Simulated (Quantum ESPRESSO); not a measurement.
# Strain and the band edges of RbH

Aim: how do the band edges of RbH move and split under small strains? The cell was relaxed beforehand at this level; its volume lies 12.0 % under that of the starting entry.

Program: Quantum ESPRESSO 7.5. Level of theory: DFT LDA, scalar-relativistic, plane waves, PseudoDojo norm-conserving pseudopotentials. Results are calculated unless marked as measured.

This is a report of a sequence of runs, with most program output left out.

The database entry behind the starting cell differs from later determinations by our own check (0.1 to 0.3 % short, probably kX units), so it need not match the best structure at ambient conditions.

## 1. The structure

Symmetry: Fm-3m, No. 225, cubic system. The conventional cell has a = 5.786 Å, b = 5.786 Å, c = 5.786 Å, α = 90.00°, β = 90.00°, γ = 90.00°. Nearest to Rb lie 6 H at 2.89 Å. Nearest to H lie 6 Rb at 2.89 Å. Farther neighbours are not listed.

## 2. Ground state

The self-consistent density of the unstrained cell, on which its band runs build.

File scf.in:

```
&CONTROL
  calculation = 'scf'
  prefix      = 'x'
  outdir      = './tmp'
  pseudo_dir  = './pseudo'
  tprnfor     = .true.
  tstress     = .true.
/
&SYSTEM
  ibrav       = 0
  nat         = 2
  ntyp        = 2
  ecutwfc     = 74.0
  occupations = 'fixed'
  nbnd        = 7
/
&ELECTRONS
  conv_thr         = 1.0d-12
  mixing_beta      = 0.7
  electron_maxstep = 100
/
ATOMIC_SPECIES
 Rb     85.4678  Rb.upf
 H       1.0080  H.upf
CELL_PARAMETERS angstrom
     0.000000000    2.892979082    2.892979082
     2.892979082    0.000000000    2.892979082
     2.892979082    2.892979082    0.000000000
ATOMIC_POSITIONS crystal
 Rb     0.000000000   0.000000000   0.000000000
 H      0.500000000   0.500000000   0.500000000
K_POINTS automatic
 6 6 6 0 0 0
```

Run with:

```bash
OMP_NUM_THREADS=1 mpirun -n 4 pw.x -nk 4 -in scf.in > scf.out
```

Run time: 3.1 s. Hardware: 4 MPI ranks of Arm Neoverse V1, shared host; peak memory 0.08 GiB.

Numbers from this step:

```yaml
free_energy: -753.6769 eV
energy_per_atom: -376.8385 eV
volume_per_atom: 24.21 Å³
pressure: -0.003000 GPa
gap_on_the_ground_state_mesh: 2.426 eV
```

At this level the gap is 2.43 eV on the k-mesh of the self-consistent run, which can miss the band edges.

## 3. Effective masses

The curvature is taken from levels at small steps around each extremum, in 13 directions and at two step lengths.

File bands.in:

```
&CONTROL
  verbosity = 'high'
  calculation = 'bands'
  prefix      = 'x'
  outdir      = './tmp'
  pseudo_dir  = './pseudo'
/
&SYSTEM
  nbnd = 13
  ibrav       = 0
  nat         = 2
  ntyp        = 2
  ecutwfc     = 74.0
  occupations = 'fixed'
/
&ELECTRONS
  diago_full_acc = .true.
  diago_thr_init = 1.0d-9
  conv_thr         = 1.0d-12
  mixing_beta      = 0.7
  electron_maxstep = 100
/
ATOMIC_SPECIES
 Rb     85.4678  Rb.upf
 H       1.0080  H.upf
CELL_PARAMETERS angstrom
     0.000000000    2.892979082    2.892979082
     2.892979082    0.000000000    2.892979082
     2.892979082    2.892979082    0.000000000
ATOMIC_POSITIONS crystal
 Rb     0.000000000   0.000000000   0.000000000
 H      0.500000000   0.500000000   0.500000000
K_POINTS crystal
 106
   0.000000000  0.000000000 -0.500000000 1
   0.000000000  0.018417277 -0.481582723 1
   0.018417277  0.000000000 -0.481582723 1
   0.018417277  0.018417277 -0.500000000 1
   0.013022981  0.013022981 -0.473954037 1
  -0.013022981  0.013022981 -0.500000000 1
   0.013022981  0.026045963 -0.486977019 1
  -0.013022981  0.000000000 -0.486977019 1
      [... 98 more points cut here ...]
```

Run with:

```bash
OMP_NUM_THREADS=1 mpirun -n 4 pw.x -nk 4 -in bands.in > bands.out
```

The job ended after 18 s (4 MPI ranks; peak memory 0.08 GiB; 73 s of CPU time).

Numbers from this step:

```
gap                             : 2.426 eV
least direct gap at the extrema : 2.426 eV
```

Principal masses from central differences at 0.008 and 0.03 1/Å; none where several bands meet, where no mass tensor could be fitted or where the gap at the point is too small for a parabola; 0.04 and 0.08 1/Å away from Γ, extrapolated to zero step, since the plane-wave count jumps with k. Band extrema:

| band | point | k1 | k2 | k3 | valleys in the zone | degeneracy | E - E_VBM (eV) | direct gap there (eV) | m1 (m_e) | m2 (m_e) | m3 (m_e) | DOS mass of one valley (m_e) | conductivity mass (m_e) | non-parabolicity (1/eV) |
| --- | --- | --- | --- | --- | --- | --- | --- | --- | --- | --- | --- | --- | --- | --- |
| conduction | L | 0 | 0 | -0.5 | 4 | 1 | 2.426 | 2.426 | 0.286 | 0.573 | 0.573 | 0.454 | 0.429 | - |
| valence | L | 0 | 0 | -0.5 | 4 | 1 | 0 | 2.426 | 0.352 | 1.35 | 1.35 | 0.863 | 0.695 | - |

The refined gap is 2.426 eV, within a few meV of the value on the ground-state mesh.

## 4. Ground state of the strained cell: uniform, +1 %

Uniform scaling of the cell gives the volume potentials and the stiffness against it.

The cell differs from the one that the last finished run ended in (a 4.091 → 4.132 Å, b 4.091 → 4.132 Å, c 4.091 → 4.132 Å).

scf.in, as its differences from that of step 2:

```diff
@@ -17,3 +17,3 @@
 &ELECTRONS
-  conv_thr         = 1.0d-12
+  conv_thr         = 1.0d-10
   mixing_beta      = 0.7
@@ -25,5 +25,5 @@
 CELL_PARAMETERS angstrom
-     0.000000000    2.892979082    2.892979082
-     2.892979082    0.000000000    2.892979082
-     2.892979082    2.892979082    0.000000000
+     0.000000000    2.921908873    2.921908873
+     2.921908873    0.000000000    2.921908873
+     2.921908873    2.921908873    0.000000000
 ATOMIC_POSITIONS crystal
```

Run with:

```bash
OMP_NUM_THREADS=1 mpirun -n 4 pw.x -nk 4 -in scf.in > scf.out
```

It took 3 s on 4 MPI ranks; peak memory 0.32 GiB.

The run ends at a pressure of -0.42 GPa.

## 5. Strained cell: uniform, +1 %

The levels at the band extrema in this cell.

File bands.in:

```
&CONTROL
  verbosity = 'high'
  calculation = 'bands'
  prefix      = 'x'
  outdir      = './tmp'
  pseudo_dir  = './pseudo'
/
&SYSTEM
  nbnd = 11
  ibrav       = 0
  nat         = 2
  ntyp        = 2
  ecutwfc     = 74.0
  occupations = 'fixed'
/
&ELECTRONS
  diago_full_acc = .true.
  diago_thr_init = 1.0d-9
  conv_thr         = 1.0d-10
  mixing_beta      = 0.7
  electron_maxstep = 100
/
ATOMIC_SPECIES
 Rb     85.4678  Rb.upf
 H       1.0080  H.upf
CELL_PARAMETERS angstrom
     0.000000000    2.921908873    2.921908873
     2.921908873    0.000000000    2.921908873
     2.921908873    2.921908873    0.000000000
ATOMIC_POSITIONS crystal
 Rb     0.000000000   0.000000000   0.000000000
 H      0.500000000   0.500000000   0.500000000
K_POINTS crystal
 8
   0.000000000  0.500000000  0.000000000 1
   0.500000000  0.000000000  0.000000000 1
   0.000000000  0.000000000  0.500000000 1
   0.500000000  0.500000000  0.500000000 1
   0.000000000  0.500000000  0.000000000 1
   0.500000000  0.000000000  0.000000000 1
   0.000000000  0.000000000  0.500000000 1
   0.500000000  0.500000000  0.500000000 1
```

Run with:

```bash
OMP_NUM_THREADS=1 mpirun -n 4 pw.x -nk 4 -in bands.in > bands.out
```

Wall time 1.8 s (4 MPI ranks); peak memory 0.32 GiB; 7.1 s of CPU time.

From the highest filled level of the list; bands 1 to 5 are filled. Levels at the listed points:

| k1 | k2 | k3 | band 3 (eV) | band 4 (eV) | band 5 (eV) | band 6 (eV) | band 7 (eV) | band 8 (eV) |
| --- | --- | --- | --- | --- | --- | --- | --- | --- |
| 0 | 0.5 | 0 | -10.03 | -10.03 | 0 | 2.458 | 6.036 | 6.036 |
| 0.5 | 0 | 0 | -10.03 | -10.03 | 0 | 2.458 | 6.036 | 6.036 |
| 0 | 0 | 0.5 | -10.03 | -10.03 | 0 | 2.458 | 6.036 | 6.036 |
| 0.5 | 0.5 | 0.5 | -10.03 | -10.03 | 0 | 2.458 | 6.036 | 6.036 |
| 0 | 0.5 | 0 | -10.03 | -10.03 | 0 | 2.458 | 6.036 | 6.036 |
| 0.5 | 0 | 0 | -10.03 | -10.03 | 0 | 2.458 | 6.036 | 6.036 |
| 0 | 0 | 0.5 | -10.03 | -10.03 | 0 | 2.458 | 6.036 | 6.036 |
| 0.5 | 0.5 | 0.5 | -10.03 | -10.03 | 0 | 2.458 | 6.036 | 6.036 |

## 6. Ground state of the strained cell: uniform, -1 %

The opposite sign, so that central differences cancel the even orders.

The cell differs from the one that the last finished run ended in (a 4.132 → 4.050 Å, b 4.132 → 4.050 Å, c 4.132 → 4.050 Å).

scf.in, as its differences from that of step 4:

```diff
@@ -25,5 +25,5 @@
 CELL_PARAMETERS angstrom
-     0.000000000    2.921908873    2.921908873
-     2.921908873    0.000000000    2.921908873
-     2.921908873    2.921908873    0.000000000
+     0.000000000    2.864049291    2.864049291
+     2.864049291    0.000000000    2.864049291
+     2.864049291    2.864049291    0.000000000
 ATOMIC_POSITIONS crystal
```

Run with:

```bash
OMP_NUM_THREADS=1 mpirun -n 4 pw.x -nk 4 -in scf.in > scf.out
```

It took 2.8 s on 4 MPI ranks; peak memory 0.32 GiB.

The run ends at a pressure of 0.47 GPa.

## 7. Strained cell: uniform, -1 %

bands.in, as its differences from that of step 5:

```diff
@@ -26,5 +26,5 @@
 CELL_PARAMETERS angstrom
-     0.000000000    2.921908873    2.921908873
-     2.921908873    0.000000000    2.921908873
-     2.921908873    2.921908873    0.000000000
+     0.000000000    2.864049291    2.864049291
+     2.864049291    0.000000000    2.864049291
+     2.864049291    2.864049291    0.000000000
 ATOMIC_POSITIONS crystal
```

Run with:

```bash
OMP_NUM_THREADS=1 mpirun -n 4 pw.x -nk 4 -in bands.in > bands.out
```

Elapsed: 1.8 s, on 4 MPI ranks; peak memory 0.32 GiB.

From the highest filled level of the list; bands 1 to 5 are filled. Levels at the listed points:

| k1 | k2 | k3 | band 3 (eV) | band 4 (eV) | band 5 (eV) | band 6 (eV) | band 7 (eV) | band 8 (eV) |
| --- | --- | --- | --- | --- | --- | --- | --- | --- |
| 0 | 0.5 | 0 | -10.02 | -10.02 | 0 | 2.389 | 6.022 | 6.022 |
| 0.5 | 0 | 0 | -10.02 | -10.02 | 0 | 2.389 | 6.022 | 6.022 |
| 0 | 0 | 0.5 | -10.02 | -10.02 | 0 | 2.389 | 6.022 | 6.022 |
| 0.5 | 0.5 | 0.5 | -10.02 | -10.02 | 0 | 2.389 | 6.022 | 6.022 |
| 0 | 0.5 | 0 | -10.02 | -10.02 | 0 | 2.389 | 6.022 | 6.022 |
| 0.5 | 0 | 0 | -10.02 | -10.02 | 0 | 2.389 | 6.022 | 6.022 |
| 0 | 0 | 0.5 | -10.02 | -10.02 | 0 | 2.389 | 6.022 | 6.022 |
| 0.5 | 0.5 | 0.5 | -10.02 | -10.02 | 0 | 2.389 | 6.022 | 6.022 |

## 8. Ground state of the strained cell: along z, +1 %

A stretch along z lowers the symmetry: it can split degenerate edges and shift valleys on the z axis against those on x and y.

The cell differs from the one that the last finished run ended in (a 4.050 → 4.112 Å, b 4.050 → 4.112 Å, c 4.050 → 4.091 Å, γ 60.0 → 59.7°).

scf.in, as its differences from that of step 6:

```diff
@@ -25,5 +25,5 @@
 CELL_PARAMETERS angstrom
-     0.000000000    2.864049291    2.864049291
-     2.864049291    0.000000000    2.864049291
-     2.864049291    2.864049291    0.000000000
+     0.000000000    2.892979082    2.921908873
+     2.892979082    0.000000000    2.921908873
+     2.892979082    2.892979082    0.000000000
 ATOMIC_POSITIONS crystal
```

Run with:

```bash
OMP_NUM_THREADS=1 mpirun -n 4 pw.x -nk 4 -in scf.in > scf.out
```

It took 5 s on 4 MPI ranks; peak memory 0.32 GiB.

The run ends at a pressure of -0.14 GPa.

## 9. Strained cell: along z, +1 %

bands.in, as its differences from that of step 7:

```diff
@@ -26,5 +26,5 @@
 CELL_PARAMETERS angstrom
-     0.000000000    2.864049291    2.864049291
-     2.864049291    0.000000000    2.864049291
-     2.864049291    2.864049291    0.000000000
+     0.000000000    2.892979082    2.921908873
+     2.892979082    0.000000000    2.921908873
+     2.892979082    2.892979082    0.000000000
 ATOMIC_POSITIONS crystal
```

Run with:

```bash
OMP_NUM_THREADS=1 mpirun -n 4 pw.x -nk 4 -in bands.in > bands.out
```

It took 1.9 s on 4 MPI ranks; peak memory 0.32 GiB.

From the highest filled level of the list; bands 1 to 5 are filled. Levels at the listed points:

| k1 | k2 | k3 | band 3 (eV) | band 4 (eV) | band 5 (eV) | band 6 (eV) | band 7 (eV) | band 8 (eV) |
| --- | --- | --- | --- | --- | --- | --- | --- | --- |
| 0 | 0.5 | 0 | -10.04 | -10.02 | 0 | 2.437 | 5.992 | 6.074 |
| 0.5 | 0 | 0 | -10.04 | -10.02 | 0 | 2.437 | 5.992 | 6.074 |
| 0 | 0 | 0.5 | -10.04 | -10.02 | 0 | 2.437 | 5.992 | 6.074 |
| 0.5 | 0.5 | 0.5 | -10.04 | -10.02 | 0 | 2.437 | 5.992 | 6.074 |
| 0 | 0.5 | 0 | -10.04 | -10.02 | 0 | 2.437 | 5.992 | 6.074 |
| 0.5 | 0 | 0 | -10.04 | -10.02 | 0 | 2.437 | 5.992 | 6.074 |
| 0 | 0 | 0.5 | -10.04 | -10.02 | 0 | 2.437 | 5.992 | 6.074 |
| 0.5 | 0.5 | 0.5 | -10.04 | -10.02 | 0 | 2.437 | 5.992 | 6.074 |

## 10. Ground state of the strained cell: along z, -1 %

The same strain reversed: the difference of the two runs gives the linear term.

The cell differs from the one that the last finished run ended in (a 4.112 → 4.071 Å, b 4.112 → 4.071 Å, α 60.2 → 59.8°, β 60.2 → 59.8°, γ 59.7 → 60.3°).

scf.in, as its differences from that of step 8:

```diff
@@ -25,4 +25,4 @@
 CELL_PARAMETERS angstrom
-     0.000000000    2.892979082    2.921908873
-     2.892979082    0.000000000    2.921908873
+     0.000000000    2.892979082    2.864049291
+     2.892979082    0.000000000    2.864049291
      2.892979082    2.892979082    0.000000000
```

Run with:

```bash
OMP_NUM_THREADS=1 mpirun -n 4 pw.x -nk 4 -in scf.in > scf.out
```

Wall time 5 s (4 MPI ranks); peak memory 0.32 GiB; 20 s of CPU time.

The run ends at a pressure of 0.15 GPa.

## 11. Strained cell: along z, -1 %

bands.in, as its differences from that of step 9:

```diff
@@ -26,4 +26,4 @@
 CELL_PARAMETERS angstrom
-     0.000000000    2.892979082    2.921908873
-     2.892979082    0.000000000    2.921908873
+     0.000000000    2.892979082    2.864049291
+     2.892979082    0.000000000    2.864049291
      2.892979082    2.892979082    0.000000000
```

Run with:

```bash
OMP_NUM_THREADS=1 mpirun -n 4 pw.x -nk 4 -in bands.in > bands.out
```

Wall time 1.7 s (4 MPI ranks); peak memory 0.32 GiB; 6.7 s of CPU time.

From the highest filled level of the list; bands 1 to 5 are filled. Levels at the listed points:

| k1 | k2 | k3 | band 3 (eV) | band 4 (eV) | band 5 (eV) | band 6 (eV) | band 7 (eV) | band 8 (eV) |
| --- | --- | --- | --- | --- | --- | --- | --- | --- |
| 0 | 0.5 | 0 | -10.03 | -10.02 | 0 | 2.414 | 5.986 | 6.071 |
| 0.5 | 0 | 0 | -10.03 | -10.02 | 0 | 2.414 | 5.986 | 6.071 |
| 0 | 0 | 0.5 | -10.03 | -10.02 | 0 | 2.414 | 5.986 | 6.071 |
| 0.5 | 0.5 | 0.5 | -10.03 | -10.02 | 0 | 2.414 | 5.986 | 6.071 |
| 0 | 0.5 | 0 | -10.03 | -10.02 | 0 | 2.414 | 5.986 | 6.071 |
| 0.5 | 0 | 0 | -10.03 | -10.02 | 0 | 2.414 | 5.986 | 6.071 |
| 0 | 0 | 0.5 | -10.03 | -10.02 | 0 | 2.414 | 5.986 | 6.071 |
| 0.5 | 0.5 | 0.5 | -10.03 | -10.02 | 0 | 2.414 | 5.986 | 6.071 |

## 12. Ground state of the strained cell: shear along [111], +1 %

A shear along [111] gives the trigonal potential and C44.

The cell differs from the one that the last finished run ended in (a 4.071 → 4.133 Å, b 4.071 → 4.133 Å, c 4.091 → 4.133 Å, α 59.8 → 58.7°, β 59.8 → 58.7°, γ 60.3 → 58.7°).

scf.in, as its differences from that of step 10:

```diff
@@ -25,5 +25,5 @@
 CELL_PARAMETERS angstrom
-     0.000000000    2.892979082    2.864049291
-     2.892979082    0.000000000    2.864049291
-     2.892979082    2.892979082    0.000000000
+     0.057859582    2.921908873    2.921908873
+     2.921908873    0.057859582    2.921908873
+     2.921908873    2.921908873    0.057859582
 ATOMIC_POSITIONS crystal
```

Run with:

```bash
OMP_NUM_THREADS=1 mpirun -n 4 pw.x -nk 4 -in scf.in > scf.out
```

Run time: 4.6 s. Hardware: 4 MPI ranks; peak memory 0.32 GiB; 18 s of CPU time.

The run ends at a pressure of -0.01 GPa.

## 13. Strained cell: shear along [111], +1 %

bands.in, as its differences from that of step 11:

```diff
@@ -26,5 +26,5 @@
 CELL_PARAMETERS angstrom
-     0.000000000    2.892979082    2.864049291
-     2.892979082    0.000000000    2.864049291
-     2.892979082    2.892979082    0.000000000
+     0.057859582    2.921908873    2.921908873
+     2.921908873    0.057859582    2.921908873
+     2.921908873    2.921908873    0.057859582
 ATOMIC_POSITIONS crystal
```

Run with:

```bash
OMP_NUM_THREADS=1 mpirun -n 4 pw.x -nk 4 -in bands.in > bands.out
```

Wall time 2 s (4 MPI ranks); peak memory 0.32 GiB; 7.7 s of CPU time.

From the highest filled level of the list; bands 1 to 5 are filled. Levels at the listed points:

| k1 | k2 | k3 | band 3 (eV) | band 4 (eV) | band 5 (eV) | band 6 (eV) | band 7 (eV) | band 8 (eV) |
| --- | --- | --- | --- | --- | --- | --- | --- | --- |
| 0 | 0.5 | 0 | -10.05 | -10.05 | 0 | 2.425 | 5.837 | 6.126 |
| 0.5 | 0 | 0 | -10.05 | -10.05 | 0 | 2.425 | 5.837 | 6.126 |
| 0 | 0 | 0.5 | -10.05 | -10.05 | 0 | 2.425 | 5.837 | 6.126 |
| 0.5 | 0.5 | 0.5 | -10.03 | -10.03 | -0.0632 | 2.365 | 6.124 | 6.124 |
| 0 | 0.5 | 0 | -10.05 | -10.05 | 0 | 2.425 | 5.837 | 6.126 |
| 0.5 | 0 | 0 | -10.05 | -10.05 | 0 | 2.425 | 5.837 | 6.126 |
| 0 | 0 | 0.5 | -10.05 | -10.05 | 0 | 2.425 | 5.837 | 6.126 |
| 0.5 | 0.5 | 0.5 | -10.03 | -10.03 | -0.0632 | 2.365 | 6.124 | 6.124 |

[end of part 1 of 2]

[Launcher and loader lines and one remark on files are left out of these logs.]

[Logs are printed without paths, hosts, clocks, repeated set-up lines and the standing remarks that a program may print on its own settings, such as how far it seeks lower states.]

[Hosts, paths, dates, database ids (printed as entryN), source tags and the programs' standing remarks are cut or masked in the printed files.]
